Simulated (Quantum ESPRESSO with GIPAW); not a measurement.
# NaHCO2: from the crystal structure to its NMR spectrum, part 2 of 2

Wanted: NMR shieldings for each site of NaHCO2.

Quantum ESPRESSO with GIPAW; PBEsol.

So far. Step 2 (The SCF step): It converged in 31 cycles to an estimated accuracy of 2e-11 Ry, on 17 irreducible k-points.

## 3. Shieldings

Level of this step: DFT, PBEsol, plane-wave PAW (pslibrary 1.0.0 recipes), scalar-relativistic, GIPAW shieldings (Quantum ESPRESSO with GIPAW).

The job finds the current that a weak uniform field induces (applied as a long wave, q_gipaw) and the field that this current makes at each nucleus. On atoms with p or d valence electrons much of the paramagnetic part arises close to the nucleus, where the PAW partial waves rebuild the true states. pawproj makes the reconstruction use the PAW data sets' own projectors.

Contents of nmr.in:

```
&inputgipaw
  job = 'nmr'
  prefix = 'x'
  tmp_dir = './tmp/'
  restart_mode = 'from_scratch'
  verbosity = 'low'
  q_gipaw = 0.01
  spline_ps = .true.
  conv_threshold = 1.0d-11
  use_nmr_macroscopic_shape = .false.
  pawproj(1) = .true.
  pawproj(2) = .true.
  pawproj(3) = .true.
  pawproj(4) = .true.
/
```

The run is started by

```sh
$ mpirun -np 4 gipaw.x -in nmr.in > nmr.out
```

The log of the run:

```text
[banner, memory and clock lines left out]
[a note of our patched build left out]

     Parallelizing q-star over 1 images

     IMPORTANT: XC functional enforced from input :
     Exchange-correlation= PBESOL
                           (   1   4  10   8   0   0   0)
     Any further DFT definition will be discarded
     Please, verify this is what you really want

[...]
projs nearly linearly dependent: l=0  n1,n2= 1, 2  s=  0.99970544
[...]
alpha_pv=     97.0097 eV

     spline_ps is .false., expect some extrapolation errors

     q-space interpolation up to    90.00 Rydberg

     GIPAW job: nmr
     NMR macroscopic correction: no
[...]
Computing the magnetic susceptibility     isolve=0    ethr=  0.1000E-10
     Starting from scratch
     k-point #    1 of    17      pool #  1    cpu time:       0.9
[...]
End of magnetic susceptibility calculation

     f-sum rule (1st term):
           -44.6238         -0.0000         -0.0045
             0.0000        -44.5464         -0.0000
            -0.0044          0.0000        -44.6395

     f-sum rule (2nd term):
            -1.4565         -0.0000          0.0044
            -0.0000         -1.5340          0.0000
             0.0043         -0.0000         -1.4407

     f-sum rule (should be   -46.0761):
           -46.0802         -0.0000         -0.0000
             0.0000        -46.0805         -0.0000
            -0.0000          0.0000        -46.0802

[... susceptibilities left out ...]
     Contributions to the NMR chemical shifts: -------------------------------

     Macroscopic shape contribution in ppm:                    0.00
             0.0000          0.0000          0.0000
             0.0000          0.0000          0.0000
             0.0000          0.0000          0.0000

     Core contribution in ppm:

     Atom  1  Na  pos: (  0.526652 -0.531061  0.299035)  core sigma:         376.66
     Atom  2  Na  pos: (  0.231973  0.531061  0.897105)  core sigma:         376.66
     Atom  3  O   pos: (  0.298973  0.463928  0.377353)  core sigma:         270.50
     Atom  4  O   pos: (  0.754332  0.463928  0.220718)  core sigma:         270.50
     Atom  5  O   pos: (  0.004293 -0.463928  0.975423)  core sigma:         270.50
     Atom  6  O   pos: (  0.459653 -0.463928  0.818788)  core sigma:         270.50
     Atom  7  C   pos: (  0.526652  0.339747  0.299035)  core sigma:         199.99
     Atom  8  C   pos: (  0.231973 -0.339747  0.897105)  core sigma:         199.99
     Atom  9  H   pos: (  0.526652  0.100649  0.299035)  core sigma:           0.00
     Atom 10  H   pos: (  0.231973 -0.100649  0.897105)  core sigma:           0.00

     Bare contribution in ppm:

     Atom  1  Na  pos: (  0.526652 -0.531061  0.299035)  bare sigma:         128.27
[...]
Atom  2  Na  pos: (  0.231973  0.531061  0.897105)  bare sigma:         128.27
[...]
Atom  3  O   pos: (  0.298973  0.463928  0.377353)  bare sigma:         -12.83
[...]
Atom  4  O   pos: (  0.754332  0.463928  0.220718)  bare sigma:         -12.83
[...]
Atom  5  O   pos: (  0.004293 -0.463928  0.975423)  bare sigma:         -12.83
[...]
Atom  6  O   pos: (  0.459653 -0.463928  0.818788)  bare sigma:         -12.83
[...]
Atom  7  C   pos: (  0.526652  0.339747  0.299035)  bare sigma:         -86.33
[...]
Atom  8  C   pos: (  0.231973 -0.339747  0.897105)  bare sigma:         -86.33
[...]
Atom  9  H   pos: (  0.526652  0.100649  0.299035)  bare sigma:          14.62
[...]
Atom 10  H   pos: (  0.231973 -0.100649  0.897105)  bare sigma:          14.62
[...]
Diamagnetic contribution in ppm:

     Atom  1  Na  pos: (  0.526652 -0.531061  0.299035)  dia sigma:         108.15
[...]
Atom  2  Na  pos: (  0.231973  0.531061  0.897105)  dia sigma:         108.15
[...]
Atom  3  O   pos: (  0.298973  0.463928  0.377353)  dia sigma:          17.56
[...]
Atom  4  O   pos: (  0.754332  0.463928  0.220718)  dia sigma:          17.56
[...]
Atom  5  O   pos: (  0.004293 -0.463928  0.975423)  dia sigma:          17.56
[...]
Atom  6  O   pos: (  0.459653 -0.463928  0.818788)  dia sigma:          17.56
[...]
Atom  7  C   pos: (  0.526652  0.339747  0.299035)  dia sigma:           4.46
[...]
Atom  8  C   pos: (  0.231973 -0.339747  0.897105)  dia sigma:           4.46
[...]
Atom  9  H   pos: (  0.526652  0.100649  0.299035)  dia sigma:           1.09
[...]
Atom 10  H   pos: (  0.231973 -0.100649  0.897105)  dia sigma:           1.09
[...]
Paramagnetic contribution in ppm:

     Atom  1  Na  pos: (  0.526652 -0.531061  0.299035)  para sigma:         597.98
[...]
Atom  2  Na  pos: (  0.231973  0.531061  0.897105)  para sigma:         597.98
[...]
Atom  3  O   pos: (  0.298973  0.463928  0.377353)  para sigma:         -89.89
[...]
Atom  4  O   pos: (  0.754332  0.463928  0.220718)  para sigma:         -89.89
[...]
Atom  5  O   pos: (  0.004293 -0.463928  0.975423)  para sigma:         -89.89
[...]
Atom  6  O   pos: (  0.459653 -0.463928  0.818788)  para sigma:         -89.89
[...]
Atom  7  C   pos: (  0.526652  0.339747  0.299035)  para sigma:        -100.13
[...]
Atom  8  C   pos: (  0.231973 -0.339747  0.897105)  para sigma:        -100.13
[...]
Atom  9  H   pos: (  0.526652  0.100649  0.299035)  para sigma:           0.00
[...]
Atom 10  H   pos: (  0.231973 -0.100649  0.897105)  para sigma:           0.00
[...]
Paramagnetic US occ-occ contribution in ppm:

     Atom  1  Na  pos: (  0.526652 -0.531061  0.299035)  para_oo sigma:          -1.95
[...]
Atom  2  Na  pos: (  0.231973  0.531061  0.897105)  para_oo sigma:          -1.95
[...]
Atom  3  O   pos: (  0.298973  0.463928  0.377353)  para_oo sigma:          -1.84
[...]
Atom  4  O   pos: (  0.754332  0.463928  0.220718)  para_oo sigma:          -1.84
[...]
Atom  5  O   pos: (  0.004293 -0.463928  0.975423)  para_oo sigma:          -1.84
[...]
Atom  6  O   pos: (  0.459653 -0.463928  0.818788)  para_oo sigma:          -1.84
[...]
Atom  7  C   pos: (  0.526652  0.339747  0.299035)  para_oo sigma:          -0.50
[...]
Atom  8  C   pos: (  0.231973 -0.339747  0.897105)  para_oo sigma:          -0.50
[...]
Atom  9  H   pos: (  0.526652  0.100649  0.299035)  para_oo sigma:           0.00
[...]
Atom 10  H   pos: (  0.231973 -0.100649  0.897105)  para_oo sigma:           0.00
[...]
Paramagnetic US L_R Q_R contribution in ppm:

     Atom  1  Na  pos: (  0.526652 -0.531061  0.299035)  para_lq sigma:        -659.58
[...]
Atom  2  Na  pos: (  0.231973  0.531061  0.897105)  para_lq sigma:        -659.58
[...]
Atom  3  O   pos: (  0.298973  0.463928  0.377353)  para_lq sigma:        -219.99
[...]
Atom  4  O   pos: (  0.754332  0.463928  0.220718)  para_lq sigma:        -219.99
[...]
Atom  5  O   pos: (  0.004293 -0.463928  0.975423)  para_lq sigma:        -219.99
[...]
Atom  6  O   pos: (  0.459653 -0.463928  0.818788)  para_lq sigma:        -219.99
[...]
Atom  7  C   pos: (  0.526652  0.339747  0.299035)  para_lq sigma:         -31.61
[...]
Atom  8  C   pos: (  0.231973 -0.339747  0.897105)  para_lq sigma:         -31.61
[...]
Atom  9  H   pos: (  0.526652  0.100649  0.299035)  para_lq sigma:           0.00
[...]
Atom 10  H   pos: (  0.231973 -0.100649  0.897105)  para_lq sigma:           0.00
[...]
Total NMR chemical shifts in ppm: ---------------------------------------
     (adopting the Simpson convention for anisotropy and asymmetry)-----------

     Atom  1  Na  pos: (  0.526652 -0.531061  0.299035)  Total sigma:         549.52
           553.5792         -0.0000         -4.8918
            -0.0000        556.6288          0.0000
            -3.9629          0.0000        538.3523

     Na      1    anisotropy:    -18.54    eta:    0.1501
[...]
Atom  2  Na  pos: (  0.231973  0.531061  0.897105)  Total sigma:         549.52
[... its tensor is left out ...]
     Atom  3  O   pos: (  0.298973  0.463928  0.377353)  Total sigma:         -36.49
          -162.1837        -95.4738        122.1084
           -68.2233       -106.8822         21.6016
           126.4050         33.9061        159.5904

     O       3    anisotropy:    357.72    eta:    0.8326
[...]
Atom  4  O   pos: (  0.754332  0.463928  0.220718)  Total sigma:         -36.49
[... its tensor is left out ...]
     Atom  5  O   pos: (  0.004293 -0.463928  0.975423)  Total sigma:         -36.49
[... its tensor is left out ...]
     Atom  6  O   pos: (  0.459653 -0.463928  0.818788)  Total sigma:         -36.49
[... its tensor is left out ...]
     Atom  7  C   pos: (  0.526652  0.339747  0.299035)  Total sigma:         -14.13
            -4.8471          0.0000         23.2029
             0.0000        -91.0299         -0.0000
            23.7984         -0.0000         53.4934

     C       7    anisotropy:   -115.35    eta:    0.9742
[...]
Atom  8  C   pos: (  0.231973 -0.339747  0.897105)  Total sigma:         -14.13
[... its tensor is left out ...]
     Atom  9  H   pos: (  0.526652  0.100649  0.299035)  Total sigma:          15.71
            16.6037          0.0000         -0.8150
             0.0000         19.5275          0.0000
            -0.8608         -0.0000         10.9972

     H       9    anisotropy:     -7.25    eta:    0.5794
[...]
Atom 10  H   pos: (  0.231973 -0.100649  0.897105)  Total sigma:          15.71
[... its tensor is left out ...]
```

It took 15 min on 4 MPI ranks of Arm Neoverse V1, shared host; peak memory 0.5 GiB; 60 min of CPU time.

The f-sum rule is met to 0.0044 of 46.1 (0.010 %). Converged shieldings require that this miss be small, but a small miss does not prove them.

From the symmetric part of each tensor, with principal values σ11 ≤ σ22 ≤ σ33: σ_iso is their mean, the span is σ33 − σ11 and the skew 3(σ_iso − σ22)/span. (gipaw.x prints an anisotropy in another convention.)

| site | atom no. | atoms in cell | σ_iso (ppm) | span (ppm) | skew |
| --- | --- | --- | --- | --- | --- |
| Na | 1 | 2 | 549.5 | 19.5 | -0.81 |
| O | 3 | 4 | -36.5 | 457.0 | 0.13 |
| C | 7 | 2 | -14.1 | 152.8 | -0.02 |
| H | 9 | 2 | 15.71 | 8.65 | -0.35 |

The macroscopic shape term is switched off. For a spherical sample the valence susceptibility of this run would add about 5 ppm to every site, a rough estimate, since the susceptibility converges slowly and lacks part of the PAW terms. Differences within the crystal don't depend on it, but shieldings of different compounds can't be compared to better than a few ppm without it.

In this run the largest span is that of O (site symmetry 1), with principal values -255.0, -56.5 and 202.0 ppm. On H the most shielded direction lies along its short bond to C.

23Na and 17O also have a quadrupolar coupling here. It is not given: on PAW files the efg job of this gipaw.x leaves out the augmentation charge of neighbouring atoms and can miss by tens of per cent.

## 4. Sites, surroundings and shifts

Spectra are read against a reference compound, and shifts rise as shieldings fall. A slope other than one corrects for the functional's tendency to overstate or understate differences of shielding. For ¹H and ⁷Li, with little paramagnetic shielding, slope and scatter come mostly from geometry, vibration and the shape term.

Reference lines, from the same functional and files: 13C: δ = (162.2 − σ), zero at TMS, fitted to 5 measured values, from C, Li2CO3, MgCO3, Na2CO3 and SiC, with a scatter of 0.85 ppm r.m.s., on σ without the shape term; 1H: δ = (29.71 − σ) / 1.204, zero at TMS, fitted to 11 measured values, from Ca(BH4)2, Ca(OH)2, CsH2PO4, LiBH4, LiH, MgH2, NaH, NaOH and NH4H2PO4, with a scatter of 0.61 ppm r.m.s., with σ taken with the shape term of a sphere (5.3 ppm here). Kinds of site that fitted badly were split off after the misses were seen, so the scatter is that of the points kept.

Covalently bonded atoms count as neighbours within 1.18 times the sum of their radii. Otherwise a cation's neighbours lie within 1.2 times its shortest bond (1.3 for large cations, each anion's radius taken off where they differ), and an anion's are the cations that count it.

| site | atom no. | atoms in cell | surroundings | bonds (Å) | δ_iso (ppm) |
| --- | --- | --- | --- | --- | --- |
| Na | 1 | 2 | NaO6 | 2.43 to 2.52 | - |
| O | 3 | 4 | bound to CNa3 | 1.27 to 2.52 | - |
| C | 7 | 2 | CO2H | 1.12 to 1.27 | 176.4 |
| H | 9 | 2 | bound to C | 1.118 | 7.20 |

Simulated spectrum: 13C MAS at 20 kHz, 11.7 T (125.3 MHz), lines broadened by 0.8 ppm; rigid lattice, with dipolar and J couplings left out. Its lines over 1.5 % of the strongest:

| δ (ppm) | area |
| --- | --- |
| 336.0 | 0.02 |
| 176.4 | 1.00 |
| 16.7 | 0.02 |

Spinning sidebands lie 159.6 ppm apart.

Simulated spectrum, 1H MAS at 40 kHz, 23.5 T (1000.6 MHz), lines broadened by 0.5 ppm; rigid lattice, with dipolar and J couplings left out: a single narrow line at 7.20 ppm.

## 5. Cost against result

Each row names what was changed: another mesh tests the sampling of the zone.

Changes of σ_iso (ppm) against the run above (PBEsol, cutoffs 75 and 450 Ry, mesh 4×4×3, 69 min). Times are CPU times of pw.x and gipaw.x together, on 4 MPI ranks of Arm Neoverse V1, shared host; on a shared host they are rough.

| run | CPU time | f-sum miss | Na | O | C | H |
| --- | --- | --- | --- | --- | --- | --- |
| mesh 3×3×2 (coarse on purpose) | 31 min | 0.0068 | -0.1 | +0.1 | +0.1 | -0.01 |

## 6. Summary of results

```yaml
13c_shift: 176.4 ppm
1h_shift: 7.20 ppm
23na_shielding_without_shape_term: 549.5 ppm
17o_shielding_without_shape_term: -36.5 ppm
```

**Reading.** 13C has one site (CO2H), with isotropic shift 176.4 ppm. 1H has one site (bound to C), with isotropic shift 7.20 ppm. A finer mesh and a higher cutoff were not carried through on these files. The cheaper run with mesh 3×3×2 takes about 45 % of the time and is off by 0.10 ppm on C, and by 0.13 ppm at most. Hydrogen's values are less sure: spans of ¹H carry errors of some ppm on PAW files, the bulk susceptibility matters on its narrow scale, and it is treated as a fixed classical nucleus at 0 K. This build of gipaw.x prints that it is not audited and that its numbers are no references by themselves. It also reports spline_ps as false although the input sets it; why was not traced. pw.x warned of eigenvalues not converged in some cycles of 1 ground-state run, which then met the threshold.

[Banner, clock, file and message-heading lines were taken out of the pw.x and gipaw.x logs.]

[Logs are printed without paths, hosts, clocks, repeated set-up lines and the standing remarks that a program may print on its own settings, such as how far it seeks lower states.]

[Hosts, paths, dates, database ids (printed as entryN), source tags and the programs' standing remarks are cut or masked in the printed files.]

[Where no reference line passes its bar on scatter, no shift is given, so a measured shift of this compound may stand uncompared.]

[This study's Quantum ESPRESSO runs used a patched development version (8.0dev).]
